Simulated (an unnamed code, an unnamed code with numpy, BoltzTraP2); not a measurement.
# Cu2O (Cuprite): band edges, effective masses and transport, part 2 of 2

Aim: where do the bands of Cu2O (Cuprite) have their extrema, how heavy are electrons and holes, and what Seebeck coefficient follows?

unnamed code; DFT PBEsol, scalar-relativistic, plane waves, PAW.

So far, gap on the ground-state mesh (eV): step 2 (a first look on a coarse mesh) 0.498; step 5 (k-mesh 8×8×8, smearing width 0.01 eV, other band count) 0.498. Also hole density-of-states mass at 300 K (m_e): step 6 (transport from the interpolated bands) 3.73.

The database entry behind the starting cell differs from later determinations by our own check (0.1 to 0.3 % short, probably kX units), so it need not match the best structure at ambient conditions.

## 7. BoltzTraP2 (continued)

Resolved: 1.6 or more steps of the interpolation mesh to the thermal or Fermi wavevector, and some 400 points in the thermal shell; interpolated between the rows of .condtens and .halltens to the stated doping; x, y and z agree. Transport, by row:

```csv
T (K),"doping (cm^-3, + holes)",mu - E_VBM (eV),S x (uV/K),sigma/tau x (1/(Ω m s)),kappa_e/tau x (W/(m K s)),"R_H xyz, B along z (cm³/C)",resolved by the mesh
300,-1.00e21,0.8696,-31.8,2.72e19,1.97e14,-0.00623,yes
300,-3.00e20,0.6664,-61.5,8.73e18,6.00e13,-0.0209,no
300,-1.00e20,0.5728,-115.1,3.00e18,1.86e13,-0.062,no
300,-3.00e19,0.516,-203,9.02e17,5.13e12,-0.206,yes
300,-1.00e19,0.4799,-291.9,2.99e17,1.67e12,-0.621,yes
300,-1.00e18,0.4168,-487.2,2.99e16,1.65e11,-6.22,yes
300,1.00e18,0.1343,658.3,1.76e16,9.65e10,11.9,yes
300,1.00e19,0.0743,460.3,1.76e17,9.65e11,1.19,yes
300,3.00e19,0.0448,366.4,5.28e17,2.91e12,0.397,yes
300,1.00e20,0.0099,265.7,1.76e18,9.87e12,0.12,yes
300,3.00e20,-0.0288,179.6,5.28e18,3.01e13,0.0411,no
300,1.00e21,-0.0918,96,1.70e19,1.08e14,0.0116,yes
600,-1.00e21,0.8636,-57.6,2.71e19,3.76e14,-0.00625,yes
600,-3.00e20,0.6538,-112.5,8.60e18,1.09e14,-0.0208,yes
600,-1.00e20,0.5464,-187.5,2.94e18,3.43e13,-0.0624,yes
600,-3.00e19,0.4654,-282.3,8.89e17,1.09e13,-0.206,yes
600,-1.00e19,0.4042,-360.2,3.06e17,6.63e12,-0.588,yes
600,-1.00e18,0.3205,-233.9,8.03e16,1.37e13,-1.27,yes
600,1.00e18,0.2849,88.2,6.66e16,1.63e13,0.145,yes
600,1.00e19,0.2028,500.3,1.76e17,7.75e12,0.973,yes
600,3.00e19,0.1463,449.2,5.00e17,7.32e12,0.366,yes
600,1.00e20,0.0818,351.9,1.65e18,1.80e13,0.111,yes
600,3.00e20,0.0182,260.8,4.90e18,5.27e13,0.0366,yes
600,1.00e21,-0.0661,167.7,1.58e19,1.77e14,0.0102,yes
900,-1.00e21,0.8533,-84.6,2.69e19,5.45e14,-0.0063,yes
900,-3.00e20,0.6314,-153,8.48e18,1.59e14,-0.0208,yes
900,-1.00e20,0.5058,-227.2,2.94e18,7.06e13,-0.0603,yes
900,-3.00e19,0.4093,-252.1,1.10e18,8.04e13,-0.143,yes
900,-1.00e19,0.361,-174.4,7.16e17,1.10e14,-0.158,yes
900,-1.00e18,0.3356,-83,6.18e17,1.25e14,-0.117,no
900,1.00e18,0.3299,-57.2,6.07e17,1.27e14,-0.101,no
900,1.00e19,0.3045,66.5,5.83e17,1.32e14,-0.016,yes
900,3.00e19,0.2596,264.6,6.89e17,1.15e14,0.11,yes
900,1.00e20,0.1764,367.7,1.56e18,6.80e13,0.0907,yes
900,3.00e20,0.0877,307.4,4.41e18,7.77e13,0.0338,yes
900,1.00e21,-0.0215,213.3,1.41e19,2.06e14,0.00983,yes
```

Where its mesh resolves the carriers it lies within 6 µV/K of the own sums, in the mean over directions.

## 8. Transport again, with the gap or the interpolation changed

A gap that is too small overstates the minority carriers when hot, so the conduction bands are shifted up rigidly.

This step: DFT PBEsol, scalar-relativistic, plane waves, PAW (unnamed code with numpy post-processing).

This step gave:

```
gap used : 2.02 eV
```

Mean of the diagonal. The Seebeck coefficient by n-type doping:

| n-type doping (cm^-3) | 300 K (μV/K) | 600 K (μV/K) | 900 K (μV/K) |
| --- | --- | --- | --- |
| 1.0e17 | -686 | -773 | -825 |
| 1.0e18 | -487 | -574 | -627 |
| 3.0e18 | -393 | -480 | -532 |
| 1.0e19 | -292 | -377 | -429 |
| 3.0e19 | -203 | -284 | -336 |
| 1.0e20 | -116 | -188 | -236 |
| 3.0e20 | -60.6 | -113 | -154 |
| 1.0e21 | -29.2 | -57.7 | -84.7 |

Mean of the diagonal. Table of Seebeck coefficient by p-type doping:

| p-type doping (cm^-3) | 300 K (μV/K) | 600 K (μV/K) | 900 K (μV/K) |
| --- | --- | --- | --- |
| 1.0e17 | 851 | 945 | 998 |
| 1.0e18 | 653 | 747 | 800 |
| 3.0e18 | 558 | 652 | 706 |
| 1.0e19 | 455 | 548 | 602 |
| 3.0e19 | 361 | 454 | 507 |
| 1.0e20 | 261 | 352 | 404 |
| 3.0e20 | 177 | 260 | 311 |
| 1.0e21 | 100 | 168 | 214 |

Settings: bands on 12×12×12 points, 599 star functions (5 a point), sums on 77×77×77; conduction bands shifted by 1.52 eV, to a gap of 2.02 eV (a typed value near the measured gaps).

For p-type 1e18 cm⁻³ at 900 K the Seebeck coefficient goes from -58 to 800 µV/K.

## 9. Summary of results

```json
{"gap": "0.498 eV, direct", "valence-band maximum": "Γ", "conduction-band minimum": "Γ", "electron masses (mₑ)": "0.94, 0.94, 0.94", "hole masses along [100], from the top branch down (mₑ)": "3.27, 3.27, 0.13", "hole masses along [111], from the top branch down (mₑ)": "3.04, 0.25, 0.25", "Seebeck coefficient at 300 K, n-type 1e19 cm⁻³ (x, y, z)": "-292, -292, -292 µV/K", "Seebeck coefficient at 300 K, p-type 1e19 cm⁻³ (x, y, z)": "455, 455, 455 µV/K"}
```

**Reading.** Cu2O (Cuprite) has a direct gap of 0.50 eV at this level, from Γ to Γ, with conductivity masses of 0.94 mₑ (from the curvature) for electrons and 1.6 mₑ (thermal average) for holes. The conduction valley is nearly isotropic. The valence top is 3-fold degenerate, so holes have several branches whose masses depend on direction. At 1e20 cm⁻³ and 300 K the power factor over τ is larger for holes, by a factor of 3.0; equal relaxation times are assumed, which favours heavy bands. At low doping and high temperature, carriers excited across this gap cut the Seebeck coefficient and raise the Lorenz number. BoltzTraP2 and the finer own interpolation differ by 1 µV/K in the median over 31 shared points, 6 at most. Between 1e17 and 1e18 cm⁻³ the Seebeck coefficient of holes falls by 192 µV/K, the (k/e) ln 10 = 198 µV/K a decade of a non-degenerate gas. Semilocal functionals usually give gaps that are too small, and light masses that are too light along with them. The cell is held at the given size, where this functional leaves a pressure of -3.3 GPa; gaps, masses and elastic constants belong to that cell. Without spin–orbit coupling the valence top is threefold; the coupling would split off one band and change the heavy-hole masses. Heavy hole masses rest on level differences of a few meV, which the changing plane-wave count disturbs at this cutoff; they can be off by a quarter.

Computed beside measured:

| quantity | measured | PBEsol |
| --- | --- | --- |
| band gap (direct gap) (eV) | 2.17 | 0.50 (-1.67 eV) |
| effective mass (band mass at the minimum) (m_e) | 1 | 0.94 (-6.0 %) |

Measured values from arxiv:2103.03167 (2021) and pmc:5959916 (2018).

**Verdict.** The band gap is off by -1.67 eV: a clear miss. Local and semilocal functionals usually give gaps below the measured ones. Zero-point and thermal motion shift the measured gap. The effective mass is off by -6.0 %: good agreement.

Wall times in the study that this comes from, which may hold more runs than are used here (PBEsol, Cu2O, 6 atoms), all on 4 threads of Arm Neoverse V1, shared host:

| program | run | k-mesh | cutoff | dense mesh | wall time |
| --- | --- | --- | --- | --- | --- |
| unnamed code | SCF | 8×8×8 | 420 eV | – | 2.9 s |
| unnamed code | SCF, dense-mesh levels and bands, from a saved state | 8×8×8 | 420 eV | 12×12×12 | 6.3 s |
| BoltzTraP2 | BoltzTraP2 interpolation and integration | – | – | 12×12×12 | 6.4 s |

[Launcher and loader lines and one remark on files are left out of these logs.]

[Logs are printed without paths, hosts, clocks, repeated set-up lines and the standing remarks that a program may print on its own settings, such as how far it seeks lower states.]

[Hosts, paths, dates, database ids (printed as entryN), source tags and the programs' standing remarks are cut or masked in the printed files.]
